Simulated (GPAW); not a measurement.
Planning a run of GPAW 26.7.0 on SnSe2 (P-3m1). The input:

```python
import json
import numpy as np
from gpaw.mpi import world
from gpaw.hybrids.energy import non_self_consistent_energy
from gpaw.xc.rpa import RPACorrelation

exx = non_self_consistent_energy('full.gpw', 'EXX')
ecut = [190.289, 222.004, 253.719, 285.434, 317.149]
rpa = RPACorrelation('full.gpw', ecut=ecut, nfrequencies=12, skip_gamma=False, txt='rpa.txt')
res = {'exx_terms': exx, 'ec': rpa.calculate()}

if world.rank == 0:
    with open('result.json', 'w') as f:
        json.dump(res, f, default=lambda x: x.tolist())
```

```sh
mpirun -n 4 gpaw python run.py
```

The stored states that it reads are on a 3×3×2 mesh. Symmetry: P-3m1, No. 164, trigonal system. The conventional cell has a = 3.707 Å, b = 3.707 Å, c = 5.968 Å, α = 90.00°, β = 90.00°, γ = 120.00°. Sn has 6 Se at 2.61 Å nearest. Nearest to Se lie 3 Sn at 2.61 Å. Farther neighbours and most contacts between anions are not listed.

How long will it take on 4 MPI ranks of Arm Neoverse V1, shared host, and how much memory?

It took 9.2 min; on shared hardware allow 4.6 min to 18 min. Peak host memory was 2.8 GiB.

[Paths, hosts, dates, memory and timing lines, banners, echoed tables and standing remarks are left out of the program output.]

[Logs are printed without paths, hosts, clocks, repeated set-up lines and the standing remarks that a program may print on its own settings, such as how far it seeks lower states.]

[Runs of the session that timed out or met a known fault of the program may be left out.]

[Hosts, paths, dates, database ids (printed as entryN), source tags and the programs' standing remarks are cut or masked in the printed files.]
